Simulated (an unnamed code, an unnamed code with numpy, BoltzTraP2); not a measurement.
# Band extrema and thermoelectric coefficients of SrGaSnH

Wanted: the gap, valleys, effective masses and constant-relaxation-time transport of SrGaSnH.

Main program and level: unnamed code; DFT LDA, scalar-relativistic, plane waves, PAW.

## 1. The starting structure

The structure is trigonal, space group P3m1 (No. 156). Conventional cell: a = 4.483 Å, b = 4.483 Å, c = 5.191 Å, α = 90.00°, β = 90.00°, γ = 120.00°. Nearest to Sr lie 3 H at 2.61 Å. Ga has 1 H at 1.74 Å and 3 Sn at 2.70 Å nearest. Nearest to Sn lie 3 Ga at 2.70 Å. Nearest to H lie 1 Ga at 1.74 Å and 3 Sr at 2.61 Å. Farther neighbours are not listed.

## 2. A first look on a coarse mesh

A cheap first run: it tells metal from semiconductor and sets the mesh and the occupations of what follows.

Contents of input.yaml:

```yaml
crystal:
  lattice:
    - [4.4829, 0.0, 0.0]
    - [-2.24145, 3.882305, 0.0]
    - [0.0, 0.0, 5.1912]
  atoms:
    - { symbol: Sr, position: [0.0, 0.0, 0.0] }
    - { symbol: Ga, position: [0.666667, 0.333333, 0.6006] }
    - { symbol: Sn, position: [0.333333, 0.666667, 0.4521] }
    - { symbol: H, position: [0.666667, 0.333333, 0.9366] }
kpoints:
  mp_grid: { grid: [6, 6, 4] }
hamiltonian:
  xc: lda
scf:
  occupations: { method: gaussian, width: 0.1 }
output:
  forces: true
  stress: true
  eigenvalues: true
```

Command:

```
> dft run input.yaml --threads 2 --pin off --max-ram 5120MiB --backend cpu --events-out ev --progress --plain --runs-dir out
```

Planned after this: relaxing the structure, smearing width 0.01 eV; relaxing the structure, smearing width 0.02 eV; tighter thresholds; band mesh and path; search between mesh points; locating the extrema; effective masses; transport from the interpolated bands; boltzTraP2.

Q: Predict the conduction-band minimum.

SrGaSnH has an indirect gap of 0.46 eV at this level, from A to k = (0, 0.43, -0.17), with conductivity masses of 0.19 mₑ (from the curvature) for electrons and 0.21 mₑ (thermal average) for holes. The conduction valley is strongly anisotropic: its heaviest mass is 7.6 times its lightest. A second conduction valley lies only 0.015 eV higher, about kT at 300 K or less and within the error of the functional, so it shares the electrons and the place of the minimum is not settled.

```
gap                                                      : 0.463 eV, indirect
valence-band maximum                                     : A
conduction-band minimum                                  : k = (0, 0.43, -0.17)
electron masses (mₑ)                                     : 0.0842, 0.486, 0.639
electron valleys                                         : 6
hole masses along [100], from the top branch down (mₑ)   : 0.172, 0.0307
hole masses along [001], from the top branch down (mₑ)   : 0.472, 0.472
Seebeck coefficient at 300 K, n-type 1e19 cm⁻³ (x, y, z) : -360, -360, -382 µV/K
```

The valence top is 2-fold degenerate, so holes have several branches whose masses depend on direction. At low doping and high temperature, carriers excited across this gap cut the Seebeck coefficient and raise the Lorenz number. Between 1e17 and 1e18 cm⁻³ the Seebeck coefficient of holes falls by 195 µV/K, the (k/e) ln 10 = 198 µV/K a decade of a non-degenerate gas. The order of the valleys is fragile: by their volume potentials in LDA the K valley drops below the k = (0, 0.43, -0.17) valley at a volume change of about -0.5 %. Semilocal functionals usually give gaps that are too small, and light masses that are too light along with them. Spin–orbit coupling is left out, which can shift and split bands of the heavier elements.

Wall times in the study that this comes from, which may hold more runs than are used here (LDA, SrGaSnH, 4 atoms), all on 2 threads of Intel Xeon 6975P-C (Granite Rapids), shared host:

| program | run | k-mesh | cutoff | dense mesh | runs | wall time |
| --- | --- | --- | --- | --- | --- | --- |
| unnamed code | SCF | 6×6×4 | 420 eV | – | 1 | 2.3 s |
| unnamed code | cell relaxation | 9×9×8 | 420 eV | – | 3 | 9.5 to 40 s each |
| unnamed code | SCF, dense-mesh levels and bands, from a saved state | 9×9×8 | 420 eV | 18×18×12 | 1 | 20 s |
| unnamed code | SCF and states at listed k-points, from a saved state | 9×9×8 | 420 eV | – | 3 | 5 to 12 s each |
| BoltzTraP2 | BoltzTraP2 interpolation and integration | – | – | 18×18×12 | 1 | 3.9 s |

[Launcher and loader lines and one remark on files are left out of these logs.]

[Logs are printed without paths, hosts, clocks, repeated set-up lines and the standing remarks that a program may print on its own settings, such as how far it seeks lower states.]

[Hosts, paths, dates, database ids (printed as entryN), source tags and the programs' standing remarks are cut or masked in the printed files.]
